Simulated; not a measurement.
# Charge state +1 of C_N in AlN (P6_3mc), part 2 of 2

One charge state (+1) of a substitutional impurity in AlN (P6_3mc), run in a cell of 72 host atoms with 1 N taken out and 1 C put in.

Plane-wave PAW DFT, r2SCAN; relaxation and single points of a defect supercell at fixed charge in a uniform background.

So far: Starting point; Geometry, r2SCAN.

## (2) Geometry, r2SCAN (continued)

Level of this step: plane-wave PAW DFT, r2SCAN; relaxation of all atoms of a defect supercell at fixed charge in a uniform background.

Relaxation path:

```csv
step,energy less that of the first step (eV),largest force component (eV/Å)
1,0.0000,2.0277
2,-1.5896,1.1259
3,-2.3664,0.5294
4,-2.4307,0.2465
5,-2.4422,0.1768
6,-2.4466,0.0435
7,-2.4476,0.0246
8,-2.4478,0.0223
9,-2.4467,0.0616
10,-2.4481,0.0110
```

Relaxation step 9 was tried and not accepted.

The atoms that moved most (Å, from the sites as typed, ahead of the random displacement):

```
atom      dx      dy      dz  length
Al33   0.002  -0.007  -0.217   0.218
 C35  -0.002   0.004   0.208   0.208
Al26   0.000  -0.108  -0.012   0.108
Al58   0.092   0.054  -0.001   0.107
Al34  -0.092   0.054   0.001   0.106
  N3  -0.019  -0.027  -0.006   0.034
 N43  -0.017   0.028  -0.005   0.033
 N11  -0.033   0.001  -0.004   0.033
```

The largest force component ends at 0.0110 eV/Å, within the tolerance of 0.02 eV/Å. The energy fell by 2.45 eV, counted from the randomly displaced start.

Neighbours of C35 at the end:

```
atom  distance (Å)
Al34         1.935
Al58         1.938
Al26         1.941
Al33         2.325
Al37         2.867
 N32         2.910
 N40         2.916
 N64         2.919
```

## (3) Levels and charges at this geometry

Defect states can disperse in a cell of this size, so the energy is taken again at a 2×2×2 shifted mesh, on the relaxed structure. This run also reports how far each state near the gap is spread.

The sampling is now a 2×2×2 shifted mesh.

File qp1.point/input.yaml:

```yaml
crystal:
  checkpoint: "../qp1.relax.run"
  host: checkpoint
total_charge: 1
basis:
  ecutwfc: 500
  xc_grid: 2
hamiltonian:
  xc: r2scan
kpoints:
  mp_grid: { grid: [2, 2, 2], shift: [0.5, 0.5, 0.5] }
scf:
  occupations: { method: fermi_dirac, width: 0.01 }
  max_iter: 100
output:
  forces: true
  eigenvalues: true
  charged_corrections:
    epsilon: [4.48, 4.48, 4.71]
    static_epsilon: [8.13, 8.13, 9.66]
    defect_position: [0.555556, 0.444444, 0.440398]
  eigenstates: { localisation: true }
  populations: true
  band_densities: [{ bands: [v1, v1] }, { bands: [c1, c1] }]
  write_density: true
  write_potential: true
  volumetric_format: npy
checkpoint:
  read: "../qp1.relax.run"
  write: "../qp1.point.run"
  compress: false
  write_wavefunctions: false
  write_every: 100000
```

Started as:

```
> dft run input.yaml --threads 4 --pin off --max-ram 7536MiB --backend cpu --events-out ev --progress --plain --runs-dir out
```

Numbers of over 12 decimals in the logs are rounded to 6 here.

The program printed:

```text
[...]
crystal.checkpoint: the structure is that of <dir>, a `relax` run, at its step 10: its result, under r2scan at a charge of 1 e; 72 atoms read, 0 with a starting moment; crystal.structure_sha256 for this input is
[...]
Crystal: 72 atoms, lattice volume = 749.039 Å³
Basis set: ecut = 500 eV, 18913 PW (Γ), exchange–correlation on 144×144×150 points (8 copies of the dense FFT grid, shifted against one another)
Bands: 215, of which v1, the nominal top of the filled ones, is band 143 counted from 1 (142 counted from 0)
Symmetry: 1 space group operations
[...]
k-points: 4 of 8 (time reversal used)
[...]
Stability of the state it starts from, as read at its close in the unpolarized treatment: not read negative (Ritz values of 1 − χ₀K, real part plus size of imaginary part, from 1.1 to 1.7, by its mixing steps under no symmetry)
[...]
SCF iter   7: F=-33294.100261 eV  HF=-33294.100261 eV  |F-HF|=1.47e-8  |Δ(HF+E_count)|=   1.33e-7  Δρ=2.81e-6  dr2=4.58e-8  dr2_τ=7.34e-9  ethr=3.50e-11  ⟨swp⟩=9.8  Hψ=5280  notcnv=0
SCF 1 converged in 7 iterations: F = -33294.100261 eV  dr2 = 4.58e-8
[...]
SCF converged after 7 iterations
Free energy (F): -33294.100261 eV
[...]
Internal energy: -33294.100261 eV  (E = F + TS)
E sigma→0 (E₀):  -33294.100261 eV
Entropy (-TS):   -0.000000 eV (-0.000 meV/atom)
Fermi energy:    7.229311 eV
[...]
--- Forces (eV/Å), atoms counted from 1 ---
  atom   1  Al     0.02178411    -0.02362633    -0.01543890
  atom   2  Al    -0.03092834     0.01143855    -0.01832108
  [... 23 atoms left out ...]
  atom  26  Al    -0.03647341     0.02280241    -0.00078673
  [... 1 atom left out ...]
  atom  28  N     -0.01737034     0.04633399     0.01816961
  [... 3 atoms left out ...]
  atom  32  N     -0.01806172     0.03169512     0.04824882
  atom  33  Al     0.04418582    -0.00631834    -0.04096660
  atom  34  Al    -0.04507892     0.03368391    -0.03231856
  atom  35  C      0.02640205    -0.03545071     0.03380212
  atom  36  N     -0.04346864     0.01068576     0.02699547
  atom  37  Al     0.04230234    -0.03545511    -0.01760709
  [... 20 atoms left out ...]
  atom  58  Al    -0.01960368     0.03206954    -0.01163127
  [... 1 atom left out ...]
  atom  60  N     -0.06424254    -0.01750631    -0.00141148
  [... 12 atoms left out ...]
  max |Σ_I F_I| component: 8.24e-3 eV/Å
[...]
F Makov-Payne    = n/a  (the rows are of the electrons' constant alone; dft place-levels tells what screens the charge)
[...]
--- Band table (eV) ---
[...]
[... further k-points left out ...]
--- Löwdin populations: 72 sites ---
  site symbol       q [e]
     0     Al      1.8324
     1     Al      1.8274
  [... 23 atoms left out ...]
    25     Al      1.8891
  [... 1 atom left out ...]
    27      N      6.0460
  [... 3 atoms left out ...]
    31      N      6.0215
    32     Al      1.8374
    33     Al      1.8890
    34      C      4.8421
    35      N      6.0433
    36     Al      1.8300
  [... 20 atoms left out ...]
    57     Al      1.8887
  [... 1 atom left out ...]
    59      N      6.0433
  [... 12 atoms left out ...]
  spilling = 0.008699 (of n_electrons = 286.000000)
--- Band densities, each state counted as filled ---
  window                                       electrons  max residual (eV)  cut levels
  bands: [v1, v1]                               2.000000            4.8e-10           0
  bands: [c1, c1]                               2.000000             9.6e-5           0
```

The job ended after 79 s (4 threads of Arm Neoverse V1, shared host; peak memory 3.9 GiB; 5.2 min of CPU time).

In the SCF lines HF is the Harris–Foulkes energy and dr2 the Hartree energy of the density residual, in eV; the loop may stop once dr2 is under the threshold and the program's other checks hold. Hψ counts applications of the Hamiltonian.

Under r2SCAN at a 2×2×2 shifted mesh the largest force component on this structure is 0.06 eV/Å.

From eigenstates.tsv, first k-point; energies on the run's zero. The participation number counts the atoms that a state is spread over, of 72; bands count from 0.

| spin | band | energy (eV) | occupation | participation | largest share on | share |
| --- | --- | --- | --- | --- | --- | --- |
| both | 137 | 6.375 | 2.00 | 42.7 | N39 | 0.05 |
| both | 138 | 6.448 | 2.00 | 40.5 | N23 | 0.05 |
| both | 139 | 6.543 | 2.00 | 38.4 | N12 | 0.05 |
| both | 140 | 6.627 | 2.00 | 36.3 | N51 | 0.06 |
| both | 141 | 6.830 | 2.00 | 7.9 | C35 | 0.33 |
| both | 142 | 6.970 | 2.00 | 6.3 | C35 | 0.37 |
| both | 143 | 7.409 | 0.00 | 4.8 | C35 | 0.43 |
| both | 144 | 12.836 | 0.00 | 65.0 | N39 | 0.03 |
| both | 145 | 12.897 | 0.00 | 67.3 | Al30 | 0.02 |
| both | 146 | 13.069 | 0.00 | 68.1 | N48 | 0.02 |
| both | 147 | 13.160 | 0.00 | 66.7 | Al14 | 0.03 |

Under r2SCAN at the first k-point of a 2×2×2 shifted mesh, the highest filled state is spread over 6 of 72 atoms, and the lowest empty one, 0.44 eV above it, is spread over 5 of 72 atoms.

Löwdin populations of the atoms near the centre, and their excess over far atoms of the same element, which can also hold differences between inequivalent host sites (the log counts sites from 0):

```csv
atom,distance from the centre (Å),electrons,excess
C35,0.21,4.842,-
Al26,1.99,1.889,0.050
Al34,1.99,1.889,0.050
Al58,1.99,1.889,0.050
Al33,2.12,1.837,-0.002
N36,3.06,6.043,-0.030
N60,3.06,6.043,-0.030
N28,3.07,6.046,-0.027
```

Smooth density of the highest filled band in the ac plane at fractional y = 0.444, through the centre, with atoms of Al and N and C within 0.45 Å of it.

Ten steps, logarithmic in the rise over the least value, from '_' (0.00 Å⁻³) to '@' (0.36 Å⁻³), each cell a mean:
```
________..::..______________________________......__
__________..::..__________________________..::....__
__________..::..____________________________....____
____________________________________________________
____________________________________________________
____________________________________________________
______________________....________....______________
____________________......______....::..____________
____________________....____________....____________
________________________..__________________________
____________________..--==--..::==--::______________
..__..::::....::..__--++**##==**##**==....::::..::::
--..::==++++++++--..--**%%@@@@@@@@##++::..==**==++==
--..::==********--..--++##%%##%%%%**==....++##++**++
::....::--::----::__::==++++::==++==--....----::----
______....____..______..::::__..::::..____....__....
____________________________________________________
____________________________________________________
____________________________________________________
____________________________________________________
____________________________________________________
____________________________________________________
____________________________________________________
________......______________________________________
```
Columns run along a (9.3 Å), rows up along c (10.0 Å). Atoms in or near the plane, at fractional coordinates: Al at (0.22, 0.25), N at (0.22, 0.44), Al at (0.22, 0.75), N at (0.22, 0.94), Al at (0.56, 0.23), C at (0.56, 0.46), Al at (0.56, 0.75), N at (0.56, 0.94), Al at (0.89, 0.25), N at (0.89, 0.44), Al at (0.89, 0.75), N at (0.89, 0.94).

Smooth density of the lowest empty band in the ac plane at fractional y = 0.444, through the centre, with atoms of Al and N and C within 0.45 Å of it.

Ten steps, logarithmic in the rise over the least value, from '_' (0.00 Å⁻³) to '@' (0.67 Å⁻³), each cell a mean:
```
________..::::..____________..______________::::..__
__________::::..__________________________..::::..__
__________::::..____________________________..::..__
____________________________________________________
____________________________________________________
____________________________________________________
____________________________________________________
____________________....__________....______________
____________________..______....______..____________
________________________::======--..________________
______________________::==**####++--..______________
____________________..--++%%@@@@**==::______________
______________________..::**@@##--..________________
______________________..==##@@%%++::________________
____________________..--++##%%%%**==..______________
______________________::==**####++--..______________
______________________..--++++++==::________________
________________________....::::..__________________
____________________....__________......____________
____________________________________________________
____________________________________________________
____________________________________________________
____________________________________________________
__________....________________________________....__
```
Columns run along a (9.3 Å), rows up along c (10.0 Å). Atoms in or near the plane, at fractional coordinates: Al at (0.22, 0.25), N at (0.22, 0.44), Al at (0.22, 0.75), N at (0.22, 0.94), Al at (0.56, 0.23), C at (0.56, 0.46), Al at (0.56, 0.75), N at (0.56, 0.94), Al at (0.89, 0.25), N at (0.89, 0.44), Al at (0.89, 0.75), N at (0.89, 0.94).

Electrostatic potential energy in the ac plane at fractional y = 0.444, through the centre, with atoms of Al and N and C within 0.45 Å of it. With pseudopotentials it is smooth inside the atoms' cores, unlike the true potential.

Ten even steps from '_' (-40 eV) to '@' (10 eV), each cell a mean:
```
%%##%%%%++____++%%%%##%%%%--____**%%%%##%%##..__::%%
@@@@@@@@==____==@@@@@@@@%%::____**@@@@@@@@**____..%%
@@@@@@@@%%====##@@@@@@@@@@##==++@@@@@@@@@@@@++--**@@
@@@@@@@@%%####%%@@@@@@@@@@%%####%%@@@@@@@@@@%%##%%@@
@@@@@@%%********%%@@@@@@##********%%@@@@@@##******##
%%@@@@##**%%%%**##@@@@@@**##%%%%**%%@@@@%%**##%%##**
@@@@@@##**####**##@@@@@@##**####**%%@@@@%%**######**
@@@@@@@@##****##%%@@@@@@%%##****##@@@@@@@@%%******%%
@@@@@@@@@@%%%%@@@@@@@@@@@@@@%%%%@@@@@@@@@@@@%%%%@@@@
@@@@@@@@@@@@@@@@@@@@@@@@@@@@@@@@@@@@@@@@@@@@@@@@@@@@
%%%%%%@@@@@@@@@@@@%%%%@@@@@@%%@@@@@@@@%%@@@@@@@@@@@@
%%####%%@@####@@@@%%##%%%%**::==%%@@%%##%%@@%%##%%@@
%%##%%%%++____++%%%%%%@@%%::____**@@%%%%%%##::__::%%
@@@@@@@@==____==@@@@@@@@%%==__..##@@@@@@@@##..__..##
@@@@@@@@%%====%%@@@@@@@@@@%%####@@@@@@@@@@@@++--**@@
@@@@@@@@%%####%%@@@@@@@@@@%%%%%%@@@@@@@@@@@@%%##%%@@
@@@@@@%%********%%@@@@@@%%******##@@@@@@@@##******##
%%@@@@##**%%%%**##@@@@@@##**####**%%@@@@%%**##%%##**
@@@@@@##**####**##@@@@%%**##%%##**%%@@@@%%**######**
@@@@@@@@##****##%%@@@@@@##********%%@@@@@@%%******%%
@@@@@@@@@@%%%%@@@@@@@@@@@@%%####%%@@@@@@@@@@%%%%@@@@
@@@@@@@@@@@@@@@@@@@@@@@@@@@@@@@@@@@@@@@@@@@@@@@@@@@@
%%%%%%@@@@@@@@@@@@%%%%%%@@@@@@@@@@@@%%%%@@@@@@@@@@@@
%%####%%@@####@@@@####%%@@%%####@@%%####%%@@%%##%%@@
```
Columns run along a (9.3 Å; values clipped at the 3rd and 97th percentile), rows up along c (10.0 Å). Atoms in or near the plane, at fractional coordinates: Al at (0.22, 0.25), N at (0.22, 0.44), Al at (0.22, 0.75), N at (0.22, 0.94), Al at (0.56, 0.23), C at (0.56, 0.46), Al at (0.56, 0.75), N at (0.56, 0.94), Al at (0.89, 0.25), N at (0.89, 0.44), Al at (0.89, 0.75), N at (0.89, 0.94).

From the caveats of place-levels on the r2SCAN run of this state at a 2×2×2 shifted mesh, each cut to its opening words:

- charge +1: it parts from the run at its places by a charge that spreads by about 1.8 Å along one vector (1.7 Å or more is wide), by the spins about the atoms, where the [...]

## (4) Outcome

| Item | Value |
| --- | --- |
| charge | +1 |
| total moment | none, the run has no spin polarisation |
| energy over the lowest state of this charge, uncorrected | 0.46 eV |
| energy gained in the first finished relaxation of this state as set up | 2.45 eV, from the randomly displaced start |
| largest displacement from the ideal sites | 0.22 Å |
| neighbours of C35 | Al 1.93, Al 1.94, Al 1.94, Al 2.33, Al 2.87, N 2.91, N 2.92, N 2.92 Å |
| correction by place-levels, image charge and alignment (r2SCAN) | 0.23 eV |
| move of C35 off its site | 0.21 Å |
| highest filled state at the first k-point | spread over 6 of 72 atoms |
| lowest empty state at the first k-point | 0.44 eV above it, spread over 5 of 72 atoms |

In words: At charge +1 the cell relaxes by 2.45 eV from its start (a figure that depends in part on that start) in its first finished relaxation; after the last one (r2SCAN) atoms stand up to 0.22 Å from the ideal sites; at the first k-point the highest filled state is spread over 6 of 72 atoms and the lowest empty one lies 0.44 eV above it. place-levels (r2SCAN) holds charge +1 at 2 μB (lowest) and 0 μB (0.45 eV over the lowest), and puts (+1/0) at 0.21 eV above the valence top, with a gap of 4.88 eV. Another run of this charge, with another spin or start, lies 0.46 eV lower under r2SCAN at a 2×2×2 shifted mesh, so this is not the ground state. The energy fell by 2.448 eV from the randomly displaced start; against the sites as typed, Al33 ends farthest off, by 0.22 Å. Limits: r2SCAN makes the gap too small and tends to spread out bound carriers.

[Logs are printed without paths, hosts, clocks, repeated set-up lines and the standing remarks that a program may print on its own settings, such as how far it seeks lower states.]

[Hosts, paths, dates, database ids (printed as entryN), source tags and the programs' standing remarks are cut or masked in the printed files.]

[A defect's name tells the site on which it was built; relaxed atoms can leave that site.]

[For some hosts the program warned that the k-mesh of the response run may be too coarse for force constants and the static dielectric constant; such warnings are not shown here.]
